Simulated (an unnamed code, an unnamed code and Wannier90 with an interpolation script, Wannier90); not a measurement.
## GaN (F-43m): quasiparticle bands by Wannier interpolation

Wanted: quasiparticle gap and band widths of GaN (F-43m) over the whole zone.

Program: the unnamed code. Level of theory: LDA, Wannier functions and G0W0, plane waves, PAW. Results are calculated unless marked as measured.

**Experimental background.**

- Gap 3.23 eV: absorption onset (direct gap at Gamma) of unexcited film, from imaginary part of dielectric function; spectroscopic ellipsometry (steady-state reference of time-resolved measurement); 300 K; film on 3C-SiC/Si(001) (“Femtosecond pump-probe absorption edge spectroscopy of cubic GaN”, 2022, arxiv:2206.02223).

**1. The starting structure**

Symmetry: F-43m, No. 216, cubic system. The conventional cell has a = 4.507 Å, b = 4.507 Å, c = 4.507 Å, α = 90.00°, β = 90.00°, γ = 90.00°. Nearest to Ga lie 4 N at 1.95 Å. Nearest to N lie 4 Ga at 1.95 Å. Farther neighbours and most contacts between anions are not listed.

As a file:

```cif
data_structure
_symmetry_space_group_name_H-M 'P 1'
_symmetry_Int_Tables_number 1
_cell_length_a 3.1869
_cell_length_b 3.1869
_cell_length_c 3.1869
_cell_angle_alpha 60.000
_cell_angle_beta 60.000
_cell_angle_gamma 60.000
_cell_volume 22.89
loop_
_atom_site_label
_atom_site_type_symbol
_atom_site_fract_x
_atom_site_fract_y
_atom_site_fract_z
_atom_site_occupancy
Ga1 Ga 0.00000 0.00000 0.00000 1
N2 N 0.25000 0.25000 0.25000 1
```

The cell and positions are those that the Materials Project relaxed with its own functionals (PBE, PBE+U or r2SCAN), kept fixed. This is not the form that GaN usually takes at ambient conditions. The default PAW set here is soft_2. Its files were made with PBE.

**2. LDA bands**

The cheap functional maps the bands first; the places of the edges decide which points the dearer methods must see.

This step: DFT, LDA, plane waves, PAW.

input.yaml reads:

```yaml
crystal:
  lattice:
    - [0.0, 2.25350061, 2.25350061]
    - [2.25350061, 0.0, 2.25350061]
    - [2.25350061, 2.25350061, 0.0]
  atoms:
    - { symbol: Ga, position: [0.0, 0.0, 0.0] }
    - { symbol: "N", position: [0.25, 0.25, 0.25] }
kpoints:
  mp_grid: { grid: [8, 8, 8] }
  band_path:
    path:
      - [[0.0, 0.0, 0.0], [-0.5, -0.5, 0.0], [-0.375, -0.375, 0.25]]
      - [[-0.375, 0.0, 0.375], [0.0, 0.0, 0.0], [0.0, 0.0, 0.5], [-0.5, -0.25, 0.25], [-0.5, -0.5, 0.0]]
    npoints: 10
hamiltonian:
  xc: lda
scf:
  occupations: { method: fermi_dirac, width: 0.02 }
  n_extra_bands: 30
output:
  eigenvalues: true
  fatbands: true
  write_density: true
  write_potential: true
  elf: true
  volumetric_format: npy
```

Launch:

```sh
dft run input.yaml --threads 12 --pin off --max-ram 22118MiB --backend cpu --events-out ev --progress --plain --runs-dir out
```

Numbers of over 12 decimals in the logs are rounded to 6 here.

The program printed:

```text
scf.n_extra_bands = 30 over 9 filled bands (N_el = 18.0): the run solves 39 bands
Engine: dft, aarch64-unknown-linux-gnu
Pseudopotentials: kind: paw
Pseudopotential: Ga, paw, valence charge 13, recommended cutoff 420 eV (normal), Ga.paw
Pseudopotential: N, paw, valence charge 5, recommended cutoff 420 eV (normal), N.paw
Functional definition: SPW92
  exchange = slater_x
  correlation = pw_c
Crystal: 2 atoms, lattice volume = 22.888 Å³
Basis set: ecut = 420 eV, 459 PW (Γ)
Bands: 39, of which v1, the nominal top of the filled ones, is band 9 counted from 1 (8 counted from 0)
Symmetry: 24 space group operations
Space group: F-43m (ITA 216), of the structure as read, at distance tolerance 2.8e-5 Å
k-points: 29 of 512 (time reversal used)
Non-local potential: Ga, projectors of the file, l = 0: 2, l = 1: 2, l = 2: 3, l = 3: 1
Non-local potential: N, projectors of the file, l = 0: 2, l = 1: 2, l = 2: 1
PAW form: soft (Blöchl's): semilocal exchange-correlation on the pseudo side does not see the compensation charge
PAW frozen core: Ga, regenerated for the run's functional, and the local potential with it (the file was generated under x = pbe(κ = 0.804, μ = 0.219515), c = pbe(β = 0.066725))
PAW frozen core: N, regenerated for the run's functional, and the local potential with it (the file was generated under x = pbe(κ = 0.804, μ = 0.219515), c = pbe(β = 0.066725))
PAW one-centre angular grid: Ga, 590 points (default); XC on 64 Gauss nodes
PAW one-centre angular grid: N, 110 points (default); XC on 64 Gauss nodes
Initial density: superposition of atomic densities (neutral atoms: chi_scale 0, normalization atom), corrected by the library's trained network
Initial wavefunctions: pseudopotential atomic-orbital guess
Functional: x = slater, c = lda
SCF iter   1: F=—  HF=-4082.078294 eV  |F-HF|=—  |Δ(HF+E_count)|=         —  Δρ=1.33e-2  dr2=3.87e-2  ethr=1.77e-3  ⟨swp⟩=4.5  Hψ=4312  notcnv=0  defer=552
preconditioner: auto → none  [insulator: Δε(μ)=1.625 eV  Ē_g=45.886 eV  σ=0.020 eV  W_gap=1.00  n_scr=8 (ndim 8)  ℏωp=32.9 eV  f_vac=0.001  D(μ)=0.00/eV (n_scr^D=0)  ε∞_Penn≈1.5]
SCF iter   2: F=—  HF=-4082.068966 eV  |F-HF|=—  |Δ(HF+E_count)|=   9.33e-3  Δρ=5.42e-3  dr2=7.72e-3  ethr=2.15e-4  ⟨swp⟩=1.9  Hψ=1454  notcnv=0  defer=670
SCF iter   3: F=—  HF=-4082.067028 eV  |F-HF|=—  |Δ(HF+E_count)|=   1.94e-3  Δρ=1.39e-3  dr2=2.29e-4  ethr=4.29e-5  ⟨swp⟩=2.8  Hψ=740  notcnv=0  defer=727
SCF iter   4: F=—  HF=-4082.066751 eV  |F-HF|=—  |Δ(HF+E_count)|=   2.77e-4  Δρ=3.57e-4  dr2=8.84e-6  ethr=1.27e-6  ⟨swp⟩=2.0  Hψ=790  notcnv=0  defer=727
SCF iter   5: F=—  HF=-4082.066747 eV  |F-HF|=—  |Δ(HF+E_count)|=   4.01e-6  Δρ=2.52e-5  dr2=8.87e-8  ethr=4.91e-8  ⟨swp⟩=2.0  Hψ=594  notcnv=0  defer=727
SCF iter   6: F=-4082.066747 eV  HF=-4082.066747 eV  |F-HF|=3.52e-10  |Δ(HF+E_count)|=   5.46e-9  Δρ=3.54e-6  dr2=8.68e-10  ethr=4.93e-10  ⟨swp⟩=8.2  Hψ=6751  notcnv=0
SCF 1 converged in 6 iterations: F = -4082.066747 eV  dr2 = 8.68e-10
[...]
NSCF: frozen V_eff on 62 k-points
SCF converged after 6 iterations
Free energy (F): -4082.066747 eV
Harris-Foulkes:  -4082.066747 eV  (|F-HF|=3.52e-10)
Internal energy: -4082.066747 eV  (E = F + TS)
E sigma→0 (E₀):  -4082.066747 eV
Fermi energy:    10.157384 eV
--- Per-component energies (eV) ---
  E_band       = -13.122306
  E_kinetic    = 246.493666
  E_local      = -1953.280975  (includes V_loc(G=0)·N_el)
  E_nonlocal   = 477.482706
  E_hartree    = 895.550273
  E_xc         = -127.671722
  E_vxc        = -133.990858  (∫ρ·V_xc dr)
  E_paw        = -2035.014387  (= ΣΔE_a)
  E_vpaw       = -440.927546  (= ΣTr[D̂ρ^β])
  E_aug_tail   = 0.000119  (compensation charges beyond the density's cutoff)
  E_ewald      = -1587.434952
  E_core_change = 1.808524  (= ΣΔE_core)
  E_smearing   = -0.000000  (= −TS)
  E_closure    = 0.000000  (closes the sum)
  Σ components = -4082.066747   (vs F -4082.066747, Δ=0.00e0)
--- Band table (eV; the first three rows and the last of 29) ---
  k-point 0: bands = [... 5 lower, -3.9909, 9.2804, 9.2804, 9.2804, 11.0124, 19.3981, 19.3981, 19.3981, ... 26 higher]
  k-point 1: bands = [... 5 lower, -3.9925, 7.7575, 9.1167, 9.1167, 12.1383, 18.6901, 19.6360, 19.6360, ... 26 higher]
  k-point 2: bands = [... 5 lower, -3.9062, 5.4112, 8.7530, 8.7530, 13.2880, 17.8914, 19.8642, 19.8642, ... 26 higher]
  k-point 28: bands = [... 5 lower, -1.8212, 3.4990, 5.5415, 5.5929, 15.4008, 17.5039, 19.4281, 20.1910, ... 26 higher]
```

Run time: 1.3 s. Hardware: 12 threads of Arm Neoverse V2, shared host; peak memory 0.38 GiB.

This step gave:

* filled bands: 9
* gap: 1.732 eV
* valence top at: Γ
* conduction bottom at: Γ
* least direct gap: 1.732 eV

The gap is direct, at Γ.

Electrostatic potential energy in the ac plane of a cell with a along [110], b along [-110] and c along [001] of the cube at fractional y = 0.000, with atoms of Ga and N within 0.2 Å of it. With pseudopotentials it is smooth inside the atoms' cores, unlike the true potential.

Ten even steps from '_' (-40 eV) to '@' (14 eV), each cell a mean:
```
++++**%%%%%%##++++++++**%%%%%%##++++
++**##++::==##**++++**##++::==##**++
##%%##::____++%%%%##%%##::____++%%%%
@@@@%%--__..**@@@@@@@@%%--__..**@@@@
@@@@@@%%****@@@@@@@@@@@@%%****@@@@@@
@@@@@@@@@@@@@@@@@@@@@@@@@@@@@@@@@@@@
@@@@@@@@@@@@@@@@@@@@@@@@@@@@@@@@@@@@
@@@@@@@@@@@@@@@@@@@@@@@@@@@@@@@@@@@@
@@@@@@@@@@@@@@@@@@@@@@@@@@@@@@@@@@@@
**##%%@@@@@@@@%%****##%%@@@@@@@@%%**
++++##@@@@@@%%++++++++##@@@@@@%%++++
++++**%%@@@@##++++++++**%%@@@@##++++
```
Columns run along a (6.4 Å; values clipped at the 3rd and 97th percentile), rows up along c (4.5 Å), edges of the conventional cell, whose origin can differ from the input's. Atoms in or near the plane, at fractional coordinates: Ga at (0.50, 0.00), Ga at (0.00, 0.00), N at (0.75, 0.75), N at (0.25, 0.75).

ELF in the ac plane of a cell with a along [110], b along [-110] and c along [001] of the cube at fractional y = 0.000, with atoms of Ga and N within 0.2 Å of it. It is the smooth field of the valence electrons, not physical close to the nuclei.

Values, 7 rows by 16 columns, each cell a mean:
```
0.08 0.19 0.49 0.72 0.74 0.62 0.29 0.11 0.08 0.19 0.49 0.72 0.74 0.62 0.29 0.11
0.20 0.43 0.77 0.52 0.35 0.75 0.61 0.25 0.20 0.43 0.77 0.52 0.35 0.75 0.61 0.25
0.08 0.29 0.62 0.72 0.71 0.70 0.44 0.13 0.08 0.29 0.62 0.72 0.71 0.70 0.44 0.13
0.02 0.06 0.19 0.36 0.39 0.26 0.10 0.03 0.02 0.06 0.19 0.36 0.39 0.26 0.10 0.03
0.09 0.07 0.06 0.06 0.06 0.05 0.06 0.08 0.09 0.07 0.06 0.06 0.06 0.05 0.06 0.08
0.18 0.19 0.13 0.06 0.05 0.10 0.17 0.19 0.18 0.19 0.13 0.06 0.05 0.10 0.17 0.19
0.09 0.14 0.22 0.25 0.27 0.22 0.19 0.07 0.09 0.14 0.22 0.25 0.27 0.22 0.19 0.07
```
Columns run along a (6.4 Å), rows up along c (4.5 Å), edges of the conventional cell, whose origin can differ from the input's. Atoms in or near the plane, at fractional coordinates: Ga at (0.50, 0.00), Ga at (0.00, 0.00), N at (0.75, 0.75), N at (0.25, 0.75).

**3. Overlaps and projections on 16×16×16**

This step: overlaps and projections of LDA states for Wannier90, plane waves, PAW.

input.yaml, the sections that differ from step 2:

```yaml
kpoints:
  mp_grid: { grid: [8, 8, 8] }
scf:
  occupations: { method: fixed }
  n_extra_bands: 30
output:
  wannier:
    kmesh: [16, 16, 16]
    projections:
      - { species: Ga, l: s, shell: 4 }
      - { species: Ga, l: p, shell: 4 }
      - { species: "N", l: p, shell: 2 }
    minimise: false
    seedname: w
    disentanglement: { window: [2.01, 24.81], frozen_window: [2.01, 14.01] }
# crystal, hamiltonian: as in step 2
```

The program printed:

```text
[...]
Crystal: 2 atoms, lattice volume = 22.888 Å³
Basis set: ecut = 420 eV, 459 PW (Γ)
Bands: 39, of which v1, the nominal top of the filled ones, is band 9 counted from 1 (8 counted from 0)
Symmetry: 24 space group operations
[...]
k-points: 29 of 512 (time reversal used)
[...]
--- Band table (eV; the first three rows and the last of 29) ---
  k-point 0: bands = [... 5 lower, -3.9908, 9.2804, 9.2804, 9.2804, 11.0124, 19.3981, 19.3981, 19.3981, ... 26 higher]
  k-point 1: bands = [... 5 lower, -3.9924, 7.7575, 9.1167, 9.1167, 12.1384, 18.6901, 19.6360, 19.6360, ... 26 higher]
  k-point 2: bands = [... 5 lower, -3.9062, 5.4112, 8.7530, 8.7530, 13.2880, 17.8914, 19.8642, 19.8642, ... 26 higher]
  k-point 28: bands = [... 5 lower, -1.8212, 3.4991, 5.5415, 5.5929, 15.4009, 17.5039, 19.4281, 20.1910, ... 26 higher]
[key lines of the parts left out:]
SCF converged after 6 iterations
Free energy (F): -4082.066747 eV
Fermi energy:    9.280419 eV
```

Run time: 5.8 s. Hardware: 12 threads; peak memory 1.9 GiB; 26 s of CPU time.

[end of part 1 of 3]

[Paths, hosts, dates, memory and timing lines, banners, echoed tables and standing remarks are left out of the program output.]

[Logs are printed without paths, hosts, clocks, repeated set-up lines and the standing remarks that a program may print on its own settings, such as how far it seeks lower states.]

[Runs of the session that timed out or met a known fault of the program may be left out.]

[Hosts, paths, dates, database ids (printed as entryN), source tags and the programs' standing remarks are cut or masked in the printed files.]
